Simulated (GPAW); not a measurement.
# GaN (P6_3mc): G0W0 with GPAW, start to end, part 2 of 2

How does a plane-wave GW calculation on GaN (P6_3mc) run from the first input to the gap?

GPAW 26.7.0; PBE and many-body steps on it, plane waves. Known limits of the many-body steps: not at the basis limit; no spin-orbit coupling.

So far. Step 3 (Bands along the symmetry lines): The gap is 2.050 eV, as in the run before at this level. Step 4 (Empty states on the mesh, 6×6×4 mesh, 416 bands): On this mesh the gap is 2.050 eV.

The database entry behind the starting cell differs from later determinations by our own check (about 0.3 % short, ideal inner coordinate), so it need not match the best structure at ambient conditions.

## Step 5: Screening and self-energy, 6×6×4 mesh, 188 bands, screening to 150 eV

Now the one-shot GW correction: screening in the RPA, then the self-energy of the levels asked for.

This step: G0W0 on PBE, plane waves, PAW.

Input file run.py:

```python
import json
import numpy as np
from gpaw.mpi import world
from gpaw.response.g0w0 import G0W0

gw = G0W0('full.gpw',
    filename='gw',
    kpts=[0],
    bands=(6, 10),
    ecut=150,
    nbands=188,
    integrate_gamma='WS',
    ppa=True)
gw.calculate()
res = {mode: {k: v for k, v in r.items() if k != 'sigma_eskwn'}
       for mode, r in gw.all_results.items()}

if world.rank == 0:
    with open('result.json', 'w') as f:
        json.dump(res, f, default=lambda x: x.tolist())
```

Run with:

```bash
mpirun -n 4 gpaw python run.py
```

Numbers of over 12 decimals in the logs are rounded to 6 here.

What it wrote:

```text
Using integrator: PointIntegrator
FrequencyGridDescriptor(from 0.000+0.000j to 0.000+27.211j eV, 2 points)
Nonperiodic BCs:  [False False False]
Using integrator: PointIntegrator
FrequencyGridDescriptor(from 0.000+0.000j to 0.000+27.211j eV, 2 points)
Nonperiodic BCs:  [False False False]
  ___  _ _ _
 |   || | | |
 | | || | | |
 |__ ||_____|
 |___|

BZ k-points: Symmetries present (total): 6

  [... matrices ...]
144 k-points: 6 x 6 x 4 Monkhorst-Pack grid + [1/12,1/12,1/8]
24 k-points in the irreducible part of the Brillouin zone
       k-points in crystal coordinates                weights
   0:     0.00000000    0.00000000    0.00000000          1/144
   1:     0.00000000    0.00000000    0.25000000          2/144
   2:     0.00000000    0.00000000    0.50000000          1/144
   3:     0.16666667    0.00000000   -0.25000000          6/144
   4:     0.16666667    0.00000000    0.00000000          6/144
   5:     0.16666667    0.00000000    0.25000000          6/144
   6:     0.16666667    0.00000000    0.50000000          6/144
   7:     0.33333333   -0.16666667    0.00000000          6/144
   8:     0.33333333   -0.16666667    0.25000000         12/144
   9:     0.33333333   -0.16666667    0.50000000          6/144
          ...
  23:     0.50000000    0.50000000    0.50000000          3/144

Distributing spins, k-points and bands (1 x 1 x 4) over 4 processes
Number of blocks: 1

Quasi particle states:
k-points (IBZ indices): [0]
Band range: (6, 10)
  [... matrices ...]
Computational parameters:
Plane wave cut-off: 150 eV
Number of bands: 188
Coulomb cutoff: None
Broadening: 0.1 eV

fxc modes: GW
Kernel: RPA
Using Godby-Needs plasmon-pole approximation:
  Fitting energy: i*E0, E0 = 1.000 Hartree
Summing all q:

Calculating screened Coulomb potential
No Coulomb truncation
FrequencyGridDescriptor(from 0.000+0.000j to 0.000+27.211j eV, 2 points)
Removing empty qpoint cache files...

Calculating chi0 body with:
    Ground state adapter containing:
    Number of spins: 1
    Number of kpoints: 144
    Number of irreducible kpoints: 24
    Number of completely occupied states: 8
    Number of partially occupied states: 8
    Occupied states memory: 1.1865234375 M / cpu

    Linear response parametrization:
    q_c: [1.3877787807814457e-17, 1.3877787807814457e-17, 0.0]
    Number of frequency points: 2
    Planewave cutoff: 150.0
    Number of bands: 188
    Number of planewaves: 197
    Broadening (eta): 1e-06
    comm.size: 4
    kncomm.size: 4
    blockcomm.size: 1

    Memory estimate of potentially large arrays:
        chi0_wGG: 1.184357 M / cpu
Integrating chi0 body.

Symmetries of q_c:
    Direct symmetries (Uq -> q): 6
    Indirect symmetries (TUq -> q): 6
In total 12 allowed symmetries.

  [... matrices ...]
24 groups of equivalent kpoints. 83.333333% reduction.

Integral kind: response function
Integrating chi0 head and wings.

Symmetries of q_c:
    Direct symmetries (Uq -> q): 6
    Indirect symmetries (TUq -> q): 6
In total 12 allowed symmetries.

  [... matrices ...]
24 groups of equivalent kpoints. 83.333333% reduction.

Integral kind: response function wings

Calculating chi0 body with:
    Ground state adapter containing:
    Number of spins: 1
    Number of kpoints: 144
    Number of irreducible kpoints: 24
    Number of completely occupied states: 8
    Number of partially occupied states: 8
[... the further q-points ...]

Results:
f:      Occupation numbers
eps:     KS-eigenvalues [eV]
vxc:     KS vxc [eV]
exx:     Exact exchange [eV]
sigma:   Self-energies [eV]
dsigma:  Self-energy derivatives
Z:       Renormalization factors
qp:      QP-energies [eV]

k-point 0 (0): (0.000, 0.000, 0.000)                GW
band       f     eps     vxc     exx   sigma  dsigma       Z      qp
                                                                   GW
   6   1.000   6.574 -19.044 -22.397   2.589  -0.277   0.783   5.975
   7   1.000   6.574 -19.044 -22.397   2.589  -0.277   0.783   5.975
   8   0.000   8.624 -15.767 -11.504  -3.188  -0.226   0.815   9.501
   9   0.000  10.965 -15.203 -10.099  -3.860  -0.213   0.825  11.990
```

Wall time 3.7 min (4 MPI ranks of Arm Neoverse V1, shared host); peak memory 1.2 GiB; 15 min of CPU time.

This step gave:

- G0W0 gap on the points computed: 3.525 eV
- least direct G0W0 gap on the computed points: 3.525 eV
- Z at the valence top: 0.7832
- Z at the conduction bottom: 0.8153
- starting gap on the mesh: 2.050 eV
- k of the valence top: 0, 0, 0
- k of the conduction bottom: 0, 0, 0

The gap on the mesh goes from 2.05 eV to 3.53 eV, a correction of +1.48 eV.

Limits: finite bands, cutoff and mesh; no spin-orbit coupling. v1 is the top filled band, c1 the lowest empty one. The levels before and after the correction (eV, zero at the valence-band top of each column):

```
           conduction bottom  valence top
Kohn-Sham               2.05         0.00
     G0W0               3.53         0.00
```

```
             level  energy (eV)
Kohn-Sham  Γ v2-v1        0.000
Kohn-Sham     Γ c1        2.050
Kohn-Sham     Γ c2        4.391
     G0W0  Γ v2-v1        0.000
     G0W0     Γ c1        3.525
     G0W0     Γ c2        6.014
```

## Step 6: Where the time went

Times are wall times on 4 MPI ranks of Arm Neoverse V1, shared host, good to a factor of about two.

```
                          step     time  share  memory (GiB)
                  ground state     11 s    4 %          0.66
bands along the symmetry lines    9.1 s    3 %           0.7
      empty states on the mesh     35 s   13 %           1.6
     screening and self-energy  3.7 min   80 %           1.2
```

## Step 7: Results

| Quantity | Value |
| --- | --- |
| PBE gap | 2.05 eV, direct |
| G0W0 gap on the mesh | 3.53 eV |
| GW settings | 6×6×4 mesh, 188 bands, screening to 150 eV, Godby-Needs plasmon pole |
| known limits | not at the basis limit; no spin-orbit coupling |

In words: G0W0 moves the gap on the mesh from 2.05 eV to 3.53 eV (+1.48 eV), with Z of 0.78 and 0.82 at the edges. Only 1 of the mesh's irreducible points was corrected, so a valley elsewhere could overtake. The dearest step here is «screening and self-energy». Bands and cutoff are finite, so the gap is not at the basis limit. The miss can reach some tenths of an eV and take either sign; the mesh is an error of its own. These stock PAW sets were not made for GW; the filled d or f shell of Ga lies in the frozen core, which bears on start and correction. In the G0W0 run levels were corrected at 1 k point alone, so a gap called «on the mesh» is the least over those, and an edge elsewhere would be missed. The many-body steps are scalar-relativistic: spin-orbit coupling is not in them.

[Paths, hosts, dates, memory and timing lines, banners, echoed tables and standing remarks are left out of the program output.]

[Logs are printed without paths, hosts, clocks, repeated set-up lines and the standing remarks that a program may print on its own settings, such as how far it seeks lower states.]

[Runs of the session that timed out or met a known fault of the program may be left out.]

[Hosts, paths, dates, database ids (printed as entryN), source tags and the programs' standing remarks are cut or masked in the printed files.]
